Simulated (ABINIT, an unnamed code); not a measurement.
# Ca2Ge (Fm-3m): changed settings of a GW run in ABINIT, part 2 of 2

A base run on Ca2Ge (Fm-3m), then changed inputs.

ABINIT 10.8.3.22 (patched build); LDA and many-body steps on it, plane waves. Known limits of the many-body steps: not at the basis limit; exchange with frozen shells missing; mesh may overstate the screening; no spin-orbit coupling; coarse k mesh.

So far. Step 3 (Base): The gap on the mesh goes from 0.55 eV to 1.20 eV, a correction of +0.65 eV. Step 4 (Broadening of the poles): Against G0W0 in ABINIT (2×2×2 mesh, 78 bands, screening to 114.3 eV, Godby-Needs plasmon pole), the gap moves by +0.000 eV.

**5. More bands than the file holds**

Level of this step: G0W0 on LDA, plane waves, norm-conserving pseudopotentials (ABINIT).

run.abi

```
acell 3*1.0 Angstrom
rprim 
  -0.000000000000 3.593705330000 3.593705330000
  3.593705330000 -0.000000000000 3.593705330000
  3.593705330000 3.593705330000 -0.000000000000
ntypat 2
znucl 20 32
natom 3
typat 1 1 2
xred 
  0.750000000000 0.750000000000 0.750000000000
  0.250000000000 0.250000000000 0.250000000000
  0.000000000000 0.000000000000 0.000000000000
pp_dirpath "pseudos"
pseudos "Ca.upf, Ge.upf"
ecut 35
ngkpt 2 2 2
nshiftk 1
shiftk 0 0 0
kptopt 1
chksymbreak 0
istwfk *1
occopt 1
irdwfk 1
optdriver 4
nband 501
gwcalctyp 0
ecutsigx 35
symsigma 1
nkptgw 2
kptgw 
  0.5000000000 0.5000000000 0.0000000000
  0.0000000000 0.0000000000 0.0000000000
bdgw 
  16 19
  15 20
ecuteps 4.2
irdscr 1
ppmodel 1
indata_prefix "in"
outdata_prefix "out"
tmpdata_prefix "tmp"
```

Run with:

```bash
$ abinit run.abi > log
```

Output:

```text
.Version 10.8.3.22 of ABINIT. v10.8.2 released Aug 2026.

 Symmetries : space group Fm -3 m (#225); Bravais cF (face-center cubic)
================================================================================
 Values of the parameters that define the memory need of the present run
     intxc =       0    ionmov =       0      iscf =       7    lmnmax =       6
     lnmax =       6     mgfft =      54  mpssoang =       3    mqgrid =    3001
     natom =       3  nloc_mem =       1    nspden =       1   nspinor =       1
    nsppol =       1      nsym =      48    n1xccc =    2501    ntypat =       2
    occopt =       1   xclevel =       1
-    mband =         501        mffmem =           1         mkmem =           3
       mpw =        6230          nfft =      157464          nkpt =           3
================================================================================
  Rough estimation (10% accuracy) of disk space for files :
================================================================================

--------------------------------------------------------------------------------
------------- Echo of variables that govern the present computation ------------
--------------------------------------------------------------------------------
 -outvars: echo values of preprocessed input variables --------
            acell      1.8897261259E+00  1.8897261259E+00  1.8897261259E+00 Bohr

             bdgw          16      19      15      20
      chksymbreak           0
             ecut      3.50000000E+01 Hartree
          ecuteps      4.20000000E+00 Hartree
         ecutsigx      3.50000000E+01 Hartree
          ecutwfn      3.50000000E+01 Hartree
-          fftalg         112
           irdscr           1
           irdwfk           1

[...]
cutoff_energies: {ecut:  35.0, pawecutdg:  -1.0, }
electrons: {nelect:   3.40000000E+01, charge:   0.00000000E+00, occopt:   1.00000000E+00, tsmear:   1.00000000E-02, }

 SIGMA: Calculation of the GW corrections

 Based on a program developped by R.W. Godby, V. Olevano, G. Onida, and L. Reining.
 Incorporated in ABINIT by V. Olevano, G.-M. Rignanese, and M. Torrent.
.Using double precision arithmetic ; gwpc =  8

 Real(R)+Recip(G) space primitive vectors, cartesian coordinates (Bohr,Bohr^-1):
 R(1)=  0.0000000  6.7911189  6.7911189  G(1)= -0.0736256  0.0736256  0.0736256
 R(2)=  6.7911189  0.0000000  6.7911189  G(2)=  0.0736256 -0.0736256  0.0736256
 R(3)=  6.7911189  6.7911189  0.0000000  G(3)=  0.0736256  0.0736256 -0.0736256
 Unit cell volume ucvol=  6.2640323E+02 bohr^3
 Angles (23,13,12)=  6.00000000E+01  6.00000000E+01  6.00000000E+01 degrees

--- Pseudopotential description ------------------------------------------------
- Ca Generated using ONCVPSP code by D. R. Hamann
- 20.00000  10.00000  180309                  znucl, zion, pspdat
12 -1012 2 -1 1724                            pspcod,pspxc,lmax,lloc,mmax
     nproj     2     2     2
  pspatm : epsatm=   12.51424511
         --- l  ekb(1:nproj) -->
[...]
pspatm: atomic psp has been read  and splines computed

- Ge Generated using ONCVPSP code by D. R. Hamann
- 32.00000  14.00000  201201                  znucl, zion, pspdat
12 -1012 2 -1 1524                            pspcod,pspxc,lmax,lloc,mmax
     nproj     2     2     2
  pspatm : epsatm=   30.29532310
         --- l  ekb(1:nproj) -->
[...]
1    3.872827    0.747447
             2   -9.244844   -3.565398
 pspatm: atomic psp has been read  and splines computed

   1.88100965E+03                                ecore*ucvol(ha*bohr**3)
--------------------------------------------------------------------------------

--- !ERROR
message: |
    Number of bands stored WFK file is less than required.
    WFK mband: 183, self-energy nband: 501

--- from the log ---
Number of bands stored WFK file is less than required.
    WFK mband: 183, self-energy nband: 501
```

Hardware: 1 MPI rank of Arm Neoverse V1, shared host.

The run stopped with an error.

The program's words: Number of bands stored WFK file is less than required. WFK mband: 183, self-energy nband: 501

The fault put into this input: more bands than the file holds.

**6. The runs together**

| run | mesh | bands | screening cutoff (eV) | DFT gap (eV) | gap on the mesh (eV) | direct (eV) | ε∞ used |
| --- | --- | --- | --- | --- | --- | --- | --- |
| base | 2×2×2 | 78 | 114.3 | 0.548 | 1.199 | 1.199 | 63.31 |
| broadening of the poles | 2×2×2 | 78 | 114.3 | 0.548 | 1.199 | 1.199 | 63.31 |

**7. Outcome**

| Quantity | Value |
| --- | --- |
| base | 1.199 eV |
| broadening of the poles | 1.199 eV |
| known limits | not at the basis limit; exchange with frozen shells missing; mesh may overstate the screening; no spin-orbit coupling; coarse k mesh |

In words: Broadening of the poles: no change against base (keys changed: zcut). Bands and cutoff are finite, so the gap is not at the basis limit. The miss can reach some tenths of an eV and take either sign; the mesh is an error of its own. In the G0W0 runs levels were corrected at 2 k points alone, so a gap called «on the mesh» is the least over those, and an edge elsewhere would be missed. The 2×2×2 mesh is coarse for this cell, which bears on the long-range parts of exchange and screening. The norm-conserving file of at least one element keeps a d shell over frozen s and p shells of the same row. Exchange with those shells is missing from the self-energy, an error of 0.3 to 0.9 eV in cases checked, whose sign depends on which edge lies on those atoms. The RPA ε∞ on this mesh reaches over 25; with a narrow direct gap a coarse mesh can overstate it, and the correction is then too small. The many-body steps are scalar-relativistic: spin-orbit coupling is not in them.

[Paths, hosts, dates, memory and timing lines, banners, echoed tables and standing remarks are left out of the program output.]

[Logs are printed without paths, hosts, clocks, repeated set-up lines and the standing remarks that a program may print on its own settings, such as how far it seeks lower states.]

[Runs of the session that timed out or met a known fault of the program may be left out.]

[Hosts, paths, dates, database ids (printed as entryN), source tags and the programs' standing remarks are cut or masked in the printed files.]

[G0W0 gaps are taken among the corrected bands and points alone; a level outside them can change the order at an edge.]

[Where the unnamed code stands beside ABINIT at settings called matched, ABINIT's density can come from a denser mesh and the files from another edition; pairs whose starting gaps differed by over 0.03 eV were left out, so agreement reads better than it is.]
